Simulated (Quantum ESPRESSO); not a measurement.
**BaO2: deformation potentials from strained cells**

What does a small strain do to the gap and valleys of BaO2? The cell was relaxed beforehand at this level; its volume lies 18.0 % under that of the starting entry.

Program: Quantum ESPRESSO 7.5. Level of theory: DFT LDA, scalar-relativistic, plane waves, GBRV ultrasoft pseudopotentials. Results are calculated unless marked as measured.

This is a report of a sequence of runs, with most program output left out.

## Step 1: The starting structure

It takes space group Cmmm (No. 65, orthorhombic). The conventional cell has a = 3.909 Å, b = 6.816 Å, c = 3.460 Å, α = 90.00°, β = 90.00°, γ = 90.00°. Nearest to Ba lie 12 O at 2.71 to 3.18 Å. O has 1 O at 1.48 Å and 6 Ba at 2.71 to 3.18 Å nearest. Farther neighbours and most contacts between anions are not listed.

## Step 2: Ground state

The self-consistent density of the unstrained cell, on which its band runs build.

The input, scf.in:

```
 &control
    calculation='scf',
    prefix='x',
    outdir='./tmp',
    pseudo_dir='./pseudo',
    tprnfor=.true.,
    tstress=.true.,
 /
 &system
    ibrav=0,
    nat=3,
    ntyp=2,
    ecutwfc=45.0,
    ecutrho=270.0,
    occupations='fixed',
    nbnd=13,
 /
 &electrons
    conv_thr=1.0d-12,
    mixing_beta=0.7,
    electron_maxstep=100,
 /
ATOMIC_SPECIES
 Ba    137.3270  Ba.upf
 O      15.9990  O.upf
CELL_PARAMETERS angstrom
     1.954274262   -3.408227219    0.000000000
     1.954274262    3.408227219    0.000000000
     0.000000000    0.000000000    3.460118279
ATOMIC_POSITIONS crystal
 Ba     0.000000000   0.000000000   0.000000000
 O      0.391342786   0.608657214   0.500000000
 O      0.608657214   0.391342786   0.500000000
K_POINTS automatic
 8 8 6 0 0 0
```

Started as:

```console
> OMP_NUM_THREADS=1 mpirun -n 4 pw.x -nk 4 -in scf.in > scf.out
```

Wall time 11 s (4 MPI ranks of Arm Neoverse V1, shared host); peak memory 0.09 GiB; 44 s of CPU time.

A gap read on the k-mesh alone can miss the band edges.

This step gave:

```yaml
free_energy: -1837.1954 eV
energy_per_atom: -612.3985 eV
volume_per_atom: 15.36 Å³
pressure: 0.05833 GPa
gap_on_the_ground_state_mesh: 1.655 eV
```

At this level the gap is 1.66 eV on the k-mesh of the self-consistent run, which can miss the band edges.

## Step 3: Effective masses

Central differences along 13 directions give the curvature at each extremum. Two step lengths are used, which the caption names.

The input, bands.in:

```
 &control
  verbosity = 'high'
    calculation='bands',
    prefix='x',
    outdir='./tmp',
    pseudo_dir='./pseudo',
 /
 &system
  nbnd = 20
    ibrav=0,
    nat=3,
    ntyp=2,
    ecutwfc=45.0,
    ecutrho=270.0,
    occupations='fixed',
 /
 &electrons
  diago_full_acc = .true.
  diago_thr_init = 1.0d-9
    conv_thr=1.0d-12,
    mixing_beta=0.7,
    electron_maxstep=100,
 /
ATOMIC_SPECIES
 Ba    137.3270  Ba.upf
 O      15.9990  O.upf
CELL_PARAMETERS angstrom
     1.954274262   -3.408227219    0.000000000
     1.954274262    3.408227219    0.000000000
     0.000000000    0.000000000    3.460118279
ATOMIC_POSITIONS crystal
 Ba     0.000000000   0.000000000   0.000000000
 O      0.391342786   0.608657214   0.500000000
 O      0.608657214   0.391342786   0.500000000
K_POINTS crystal
 265
   0.000000000  0.000000000  0.000000000 1
   0.002488259  0.002488259  0.000000000 1
  -0.004339490  0.004339490  0.000000000 1
   0.000000000  0.000000000  0.004405559 1
  -0.001309018  0.004827948  0.000000000 1
   0.004827948 -0.001309018  0.000000000 1
   0.001759465  0.001759465  0.003115201 1
   0.001759465  0.001759465 -0.003115201 1
      [... 257 more points cut here ...]
```

Started as:

```console
> OMP_NUM_THREADS=1 mpirun -n 4 pw.x -nk 4 -in bands.in > bands.out
```

Run time: 21 s. Hardware: 4 MPI ranks; peak memory 0.08 GiB.

This step gave:

```yaml
gap: 1.656 eV
least_direct_gap_at_the_extrema: 1.83 eV
```

Principal masses from central differences at 0.008 and 0.03 1/Å; none where several bands meet, where no mass tensor could be fitted or where the gap at the point is too small for a parabola; 0.04 and 0.08 1/Å away from Γ, extrapolated to zero step, since the plane-wave count jumps with k. Band extrema:

```
      band  point    k1    k2    k3  valleys in the zone  degeneracy  E - E_VBM (eV)  direct gap there (eV)  m1 (m_e)  m2 (m_e)  m3 (m_e)  DOS mass of one valley (m_e)  conductivity mass (m_e)  non-parabolicity (1/eV)
conduction      Γ     0     0     0                    1           1           1.656                   1.83     0.357     0.583      1.02                         0.596                    0.545                        -
conduction      T  -0.5   0.5  -0.5                    1           1           2.468                  2.468     0.325      0.46     0.828                         0.498                    0.464                        -
conduction      S     0  -0.5     0                    2           1           2.632                  3.026      0.32     0.542     0.829                         0.524                    0.486                        -
   valence      T  -0.5   0.5  -0.5                    1           1               0                  2.468     0.462         1      6.39                          1.44                    0.904                        -
   valence      Γ     0     0     0                    1           1         -0.1745                   1.83       1.6      1.65      7.39                          2.69                      2.2                        -
```

The refined gap is 1.656 eV, within a few meV of the value on the ground-state mesh. Spin–orbit coupling is left out, and with these heavy atoms it can move the edges and change the masses.

## Step 4: Ground state of the strained cell: uniform, +1 %

Uniform scaling of the cell gives the volume potentials and the stiffness against it.

The cell differs from the one that the last finished run ended in (a 3.929 → 3.968 Å, b 3.929 → 3.968 Å, c 3.460 → 3.495 Å).

The input, relax.in:

```
 &control
    calculation='relax',
    prefix='x',
    outdir='./tmp',
    pseudo_dir='./pseudo',
    tprnfor=.true.,
    tstress=.true.,
    forc_conv_thr=1.5d-04,
    etot_conv_thr=1.0d-06,
    nstep=40,
 /
 &system
    ibrav=0,
    nat=3,
    ntyp=2,
    ecutwfc=45.0,
    ecutrho=270.0,
    occupations='fixed',
    nbnd=13,
 /
 &electrons
    conv_thr=1.0d-10,
    mixing_beta=0.7,
    electron_maxstep=100,
 /
 &ions
 /
ATOMIC_SPECIES
 Ba    137.3270  Ba.upf
 O      15.9990  O.upf
CELL_PARAMETERS angstrom
     1.973817005   -3.442309491    0.000000000
     1.973817005    3.442309491    0.000000000
     0.000000000    0.000000000    3.494719462
ATOMIC_POSITIONS crystal
 Ba     0.000000000   0.000000000   0.000000000
 O      0.391342786   0.608657214   0.500000000
 O      0.608657214   0.391342786   0.500000000
K_POINTS automatic
 6 6 6 0 0 0
```

Started as:

```console
> OMP_NUM_THREADS=1 mpirun -n 4 pw.x -nk 4 -in relax.in > relax.out
```

It took 23 s on 4 MPI ranks; peak memory 0.14 GiB.

Step by step:

| step | energy less that of the first step (eV) | largest force (eV/Å) |
| --- | --- | --- |
| 1 | 0.0000 | 0.2847 |
| 2 | -0.0019 | 0.0327 |
| 3 | -0.0019 | 0.0012 |
| 4 | -0.0019 | 0.0001 |

Final coordinates:

```cif
data_structure
_symmetry_space_group_name_H-M 'P 1'
_symmetry_Int_Tables_number 1
_cell_length_a 3.9681
_cell_length_b 3.9681
_cell_length_c 3.4947
_cell_angle_alpha 90.000
_cell_angle_beta 90.000
_cell_angle_gamma 120.340
_cell_volume 47.49
loop_
_atom_site_label
_atom_site_type_symbol
_atom_site_fract_x
_atom_site_fract_y
_atom_site_fract_z
_atom_site_occupancy
Ba1 Ba 0.00000 0.00000 0.00000 1
O2 O 0.39230 0.60770 0.50000 1
O3 O 0.60770 0.39230 0.50000 1
```

The relaxation ends 0.6 meV an atom lower, with a largest force of 8.8e-5 eV/Å.

## Step 5: Strained cell: uniform, +1 %

The levels at the band extrema in this cell.

The input, bands.in:

```
 &control
  verbosity = 'high'
    calculation='bands',
    prefix='x',
    outdir='./tmp',
    pseudo_dir='./pseudo',
 /
 &system
  nbnd = 17
    ibrav=0,
    nat=3,
    ntyp=2,
    ecutwfc=45.0,
    ecutrho=270.0,
    occupations='fixed',
 /
 &electrons
  diago_full_acc = .true.
  diago_thr_init = 1.0d-9
    conv_thr=1.0d-10,
    mixing_beta=0.7,
    electron_maxstep=100,
 /
 ATOMIC_SPECIES
 Ba    137.3270  Ba.upf
 O      15.9990  O.upf
CELL_PARAMETERS angstrom
     1.973817005   -3.442309491    0.000000000
     1.973817005    3.442309491    0.000000000
     0.000000000    0.000000000    3.494719462
ATOMIC_POSITIONS crystal
 Ba     0.000000000   0.000000000   0.000000000
 O      0.392300914   0.607699086   0.500000000
 O      0.607699086   0.392300914   0.500000000
K_POINTS crystal
 2
   0.000000000  0.000000000  0.000000000 1
   0.500000000  0.500000000  0.500000000 1
```

Started as:

```console
> OMP_NUM_THREADS=1 mpirun -n 4 pw.x -nk 4 -in bands.in > bands.out
```

It took 1.7 s on 4 MPI ranks; peak memory 0.14 GiB; 6.3 s of CPU time.

From the highest filled level of the list; bands 1 to 11 are filled. Levels at the listed points:

```
 k1   k2   k3  band 9 (eV)  band 10 (eV)  band 11 (eV)  band 12 (eV)  band 13 (eV)  band 14 (eV)
  0    0    0       -3.249        -1.856       -0.1631         1.661         4.598         4.687
0.5  0.5  0.5         -4.8         -0.82             0         2.418         6.303         6.348
```

## Step 6: Ground state of the strained cell: uniform, -1 %

The opposite sign, so that central differences cancel the even orders.

The cell differs from the one that the last finished run ended in (a 3.968 → 3.889 Å, b 3.968 → 3.889 Å, c 3.495 → 3.426 Å).

relax.in: that of step 4 with these lines changed.

```diff
@@ -31,5 +31,5 @@
 CELL_PARAMETERS angstrom
-     1.973817005   -3.442309491    0.000000000
-     1.973817005    3.442309491    0.000000000
-     0.000000000    0.000000000    3.494719462
+     1.934731519   -3.374144947    0.000000000
+     1.934731519    3.374144947    0.000000000
+     0.000000000    0.000000000    3.425517096
 ATOMIC_POSITIONS crystal
```

Started as:

```console
> OMP_NUM_THREADS=1 mpirun -n 4 pw.x -nk 4 -in relax.in > relax.out
```

Run time: 14 s. Hardware: 4 MPI ranks; peak memory 0.14 GiB.

Relaxation path:

```
step  energy less that of the first step (eV)  largest force (eV/Å)
   1                                   0.0000                0.3223
   2                                  -0.0022                0.0086
   3                                  -0.0022                0.0004
```

Final coordinates:

```cif
data_structure
_symmetry_space_group_name_H-M 'P 1'
_symmetry_Int_Tables_number 1
_cell_length_a 3.8895
_cell_length_b 3.8895
_cell_length_c 3.4255
_cell_angle_alpha 90.000
_cell_angle_beta 90.000
_cell_angle_gamma 120.340
_cell_volume 44.72
loop_
_atom_site_label
_atom_site_type_symbol
_atom_site_fract_x
_atom_site_fract_y
_atom_site_fract_z
_atom_site_occupancy
Ba1 Ba 0.00000 0.00000 0.00000 1
O2 O 0.39033 0.60967 0.50000 1
O3 O 0.60967 0.39033 0.50000 1
```

The relaxation ends 0.7 meV an atom lower, with a largest force of 3.6e-4 eV/Å.

## Step 7: Strained cell: uniform, -1 %

bands.in: that of step 5 with these lines changed.

```diff
@@ -27,9 +27,9 @@
 CELL_PARAMETERS angstrom
-     1.973817005   -3.442309491    0.000000000
-     1.973817005    3.442309491    0.000000000
-     0.000000000    0.000000000    3.494719462
+     1.934731519   -3.374144947    0.000000000
+     1.934731519    3.374144947    0.000000000
+     0.000000000    0.000000000    3.425517096
 ATOMIC_POSITIONS crystal
  Ba     0.000000000   0.000000000   0.000000000
- O      0.392300914   0.607699086   0.500000000
- O      0.607699086   0.392300914   0.500000000
+ O      0.390332792   0.609667208   0.500000000
+ O      0.609667208   0.390332792   0.500000000
 K_POINTS crystal
```

Started as:

```console
> OMP_NUM_THREADS=1 mpirun -n 4 pw.x -nk 4 -in bands.in > bands.out
```

Wall time 1.4 s (4 MPI ranks); peak memory 0.14 GiB.

From the highest filled level of the list; bands 1 to 11 are filled. Levels at the listed points:

| k1 | k2 | k3 | band 9 (eV) | band 10 (eV) | band 11 (eV) | band 12 (eV) | band 13 (eV) | band 14 (eV) |
| --- | --- | --- | --- | --- | --- | --- | --- | --- |
| 0 | 0 | 0 | -3.109 | -2.053 | -0.1871 | 1.648 | 4.708 | 5.074 |
| 0.5 | 0.5 | 0.5 | -4.785 | -0.7983 | 0 | 2.514 | 6.547 | 6.708 |

## Step 8: Ground state of the strained cell: along x, +1 %

A stretch along x gives the potentials and stresses for that axis.

The cell differs from the one that the last finished run ended in (a 3.889 → 3.939 Å, b 3.889 → 3.939 Å, c 3.426 → 3.460 Å, γ 120.3 → 119.8°).

relax.in: that of step 6 with these lines changed.

```diff
@@ -31,5 +31,5 @@
 CELL_PARAMETERS angstrom
-     1.934731519   -3.374144947    0.000000000
-     1.934731519    3.374144947    0.000000000
-     0.000000000    0.000000000    3.425517096
+     1.973817005   -3.408227219    0.000000000
+     1.973817005    3.408227219    0.000000000
+     0.000000000    0.000000000    3.460118279
 ATOMIC_POSITIONS crystal
```

Started as:

```console
> OMP_NUM_THREADS=1 mpirun -n 4 pw.x -nk 4 -in relax.in > relax.out
```

The job ended after 9.8 s (4 MPI ranks; peak memory 0.14 GiB; 39 s of CPU time).

Hardly anything moved in the relaxation; the energy changed by under 0.2 meV an atom.

## Step 9: Strained cell: along x, +1 %

bands.in: that of step 7 with these lines changed.

```diff
@@ -27,9 +27,9 @@
 CELL_PARAMETERS angstrom
-     1.934731519   -3.374144947    0.000000000
-     1.934731519    3.374144947    0.000000000
-     0.000000000    0.000000000    3.425517096
+     1.973817005   -3.408227219    0.000000000
+     1.973817005    3.408227219    0.000000000
+     0.000000000    0.000000000    3.460118279
 ATOMIC_POSITIONS crystal
  Ba     0.000000000   0.000000000   0.000000000
- O      0.390332792   0.609667208   0.500000000
- O      0.609667208   0.390332792   0.500000000
+ O      0.391315706   0.608684294   0.500000000
+ O      0.608684294   0.391315706   0.500000000
 K_POINTS crystal
```

Started as:

```console
> OMP_NUM_THREADS=1 mpirun -n 4 pw.x -nk 4 -in bands.in > bands.out
```

Elapsed: 1.4 s, on 4 MPI ranks; peak memory 0.14 GiB.

From the highest filled level of the list; bands 1 to 11 are filled. Levels at the listed points:

| k1 | k2 | k3 | band 9 (eV) | band 10 (eV) | band 11 (eV) | band 12 (eV) | band 13 (eV) | band 14 (eV) |
| --- | --- | --- | --- | --- | --- | --- | --- | --- |
| 0 | 0 | 0 | -3.216 | -1.959 | -0.1563 | 1.637 | 4.671 | 4.787 |
| 0.5 | 0.5 | 0.5 | -4.816 | -0.8239 | 0 | 2.417 | 6.386 | 6.512 |

## Step 10: Ground state of the strained cell: along x, -1 %

The cell differs from the one that the last finished run ended in (a 3.939 → 3.919 Å, b 3.939 → 3.919 Å, γ 119.8 → 120.8°).

relax.in: that of step 8 with these lines changed.

```diff
@@ -31,4 +31,4 @@
 CELL_PARAMETERS angstrom
-     1.973817005   -3.408227219    0.000000000
-     1.973817005    3.408227219    0.000000000
+     1.934731519   -3.408227219    0.000000000
+     1.934731519    3.408227219    0.000000000
      0.000000000    0.000000000    3.460118279
```

Started as:

```console
> OMP_NUM_THREADS=1 mpirun -n 4 pw.x -nk 4 -in relax.in > relax.out
```

Run time: 9.8 s. Hardware: 4 MPI ranks; peak memory 0.14 GiB; 39 s of CPU time.

No atom moved by 0.005 Å in the relaxation.

## Step 11: Strained cell: along x, -1 %

bands.in: that of step 9 with these lines changed.

```diff
@@ -27,4 +27,4 @@
 CELL_PARAMETERS angstrom
-     1.973817005   -3.408227219    0.000000000
-     1.973817005    3.408227219    0.000000000
+     1.934731519   -3.408227219    0.000000000
+     1.934731519    3.408227219    0.000000000
      0.000000000    0.000000000    3.460118279
@@ -32,4 +32,4 @@
  Ba     0.000000000   0.000000000   0.000000000
- O      0.391315706   0.608684294   0.500000000
- O      0.608684294   0.391315706   0.500000000
+ O      0.391322312   0.608677688   0.500000000
+ O      0.608677688   0.391322312   0.500000000
 K_POINTS crystal
```

Started as:

```console
> OMP_NUM_THREADS=1 mpirun -n 4 pw.x -nk 4 -in bands.in > bands.out
```

Wall time 1.6 s (4 MPI ranks); peak memory 0.14 GiB; 5.9 s of CPU time.

From the highest filled level of the list; bands 1 to 11 are filled. Levels at the listed points:

| k1 | k2 | k3 | band 9 (eV) | band 10 (eV) | band 11 (eV) | band 12 (eV) | band 13 (eV) | band 14 (eV) |
| --- | --- | --- | --- | --- | --- | --- | --- | --- |
| 0 | 0 | 0 | -3.147 | -1.942 | -0.1945 | 1.675 | 4.722 | 4.878 |
| 0.5 | 0.5 | 0.5 | -4.768 | -0.7978 | 0 | 2.514 | 6.457 | 6.537 |

## Step 12: Ground state of the strained cell: along y, +1 %

A stretch along y gives the potentials and stresses for that axis.

The cell differs from the one that the last finished run ended in (a 3.919 → 3.958 Å, b 3.919 → 3.958 Å).

relax.in: that of step 10 with these lines changed.

```diff
@@ -31,4 +31,4 @@
 CELL_PARAMETERS angstrom
-     1.934731519   -3.408227219    0.000000000
-     1.934731519    3.408227219    0.000000000
+     1.954274262   -3.442309491    0.000000000
+     1.954274262    3.442309491    0.000000000
      0.000000000    0.000000000    3.460118279
```

Started as:

```console
> OMP_NUM_THREADS=1 mpirun -n 4 pw.x -nk 4 -in relax.in > relax.out
```

The job ended after 18 s (4 MPI ranks; peak memory 0.14 GiB).

The relaxation ends 0.7 meV an atom lower, with a largest force of 9.1e-5 eV/Å.

## Step 13: Strained cell: along y, +1 %

bands.in: that of step 11 with these lines changed.

```diff
@@ -27,4 +27,4 @@
 CELL_PARAMETERS angstrom
-     1.934731519   -3.408227219    0.000000000
-     1.934731519    3.408227219    0.000000000
+     1.954274262   -3.442309491    0.000000000
+     1.954274262    3.442309491    0.000000000
      0.000000000    0.000000000    3.460118279
@@ -32,4 +32,4 @@
  Ba     0.000000000   0.000000000   0.000000000
- O      0.391322312   0.608677688   0.500000000
- O      0.608677688   0.391322312   0.500000000
+ O      0.392313126   0.607686874   0.500000000
+ O      0.607686874   0.392313126   0.500000000
 K_POINTS crystal
```

Started as:

```console
> OMP_NUM_THREADS=1 mpirun -n 4 pw.x -nk 4 -in bands.in > bands.out
```

Run time: 1.4 s. Hardware: 4 MPI ranks; peak memory 0.14 GiB; 5.5 s of CPU time.

From the highest filled level of the list; bands 1 to 11 are filled. Levels at the listed points:

```
 k1   k2   k3  band 9 (eV)  band 10 (eV)  band 11 (eV)  band 12 (eV)  band 13 (eV)  band 14 (eV)
  0    0    0       -3.152        -1.866       -0.1439         1.722         4.738         4.761
0.5  0.5  0.5       -4.761       -0.7796             0         2.488         6.373         6.581
```

## Step 14: Ground state of the strained cell: along y, -1 %

The cell differs from the one that the last finished run ended in (a 3.958 → 3.899 Å, b 3.958 → 3.899 Å, γ 120.8 → 119.8°).

relax.in: that of step 12 with these lines changed.

```diff
@@ -31,4 +31,4 @@
 CELL_PARAMETERS angstrom
-     1.954274262   -3.442309491    0.000000000
-     1.954274262    3.442309491    0.000000000
+     1.954274262   -3.374144947    0.000000000
+     1.954274262    3.374144947    0.000000000
      0.000000000    0.000000000    3.460118279
```

Started as:

```console
> OMP_NUM_THREADS=1 mpirun -n 4 pw.x -nk 4 -in relax.in > relax.out
```

The job ended after 14 s (4 MPI ranks; peak memory 0.14 GiB).

The relaxation ends 0.8 meV an atom lower, with a largest force of 3.7e-4 eV/Å.

## Step 15: Strained cell: along y, -1 %

bands.in: that of step 13 with these lines changed.

```diff
@@ -27,4 +27,4 @@
 CELL_PARAMETERS angstrom
-     1.954274262   -3.442309491    0.000000000
-     1.954274262    3.442309491    0.000000000
+     1.954274262   -3.374144947    0.000000000
+     1.954274262    3.374144947    0.000000000
      0.000000000    0.000000000    3.460118279
@@ -32,4 +32,4 @@
  Ba     0.000000000   0.000000000   0.000000000
- O      0.392313126   0.607686874   0.500000000
- O      0.607686874   0.392313126   0.500000000
+ O      0.390317764   0.609682236   0.500000000
+ O      0.609682236   0.390317764   0.500000000
 K_POINTS crystal
```

Started as:

```console
> OMP_NUM_THREADS=1 mpirun -n 4 pw.x -nk 4 -in bands.in > bands.out
```

Run time: 1.5 s. Hardware: 4 MPI ranks; peak memory 0.14 GiB.

From the highest filled level of the list; bands 1 to 11 are filled. Levels at the listed points:

| k1 | k2 | k3 | band 9 (eV) | band 10 (eV) | band 11 (eV) | band 12 (eV) | band 13 (eV) | band 14 (eV) |
| --- | --- | --- | --- | --- | --- | --- | --- | --- |
| 0 | 0 | 0 | -3.213 | -2.04 | -0.2076 | 1.587 | 4.654 | 4.914 |
| 0.5 | 0.5 | 0.5 | -4.827 | -0.8438 | 0 | 2.445 | 6.468 | 6.471 |

## Step 16: Ground state of the strained cell: along z, +1 %

A stretch along z gives the potentials and stresses for that axis.

The cell differs from the one that the last finished run ended in (a 3.899 → 3.929 Å, b 3.899 → 3.929 Å, c 3.460 → 3.495 Å, γ 119.8 → 120.3°).

relax.in: that of step 14 with these lines changed.

```diff
@@ -31,5 +31,5 @@
 CELL_PARAMETERS angstrom
-     1.954274262   -3.374144947    0.000000000
-     1.954274262    3.374144947    0.000000000
-     0.000000000    0.000000000    3.460118279
+     1.954274262   -3.408227219    0.000000000
+     1.954274262    3.408227219    0.000000000
+     0.000000000    0.000000000    3.494719462
 ATOMIC_POSITIONS crystal
```

Started as:

```console
> OMP_NUM_THREADS=1 mpirun -n 4 pw.x -nk 4 -in relax.in > relax.out
```

Wall time 10 s (4 MPI ranks); peak memory 0.14 GiB.

(Part 1 of 2 ends here.)

[Launcher and loader lines and one remark on files are left out of these logs.]

[Logs are printed without paths, hosts, clocks, repeated set-up lines and the standing remarks that a program may print on its own settings, such as how far it seeks lower states.]

[Hosts, paths, dates, database ids (printed as entryN), source tags and the programs' standing remarks are cut or masked in the printed files.]
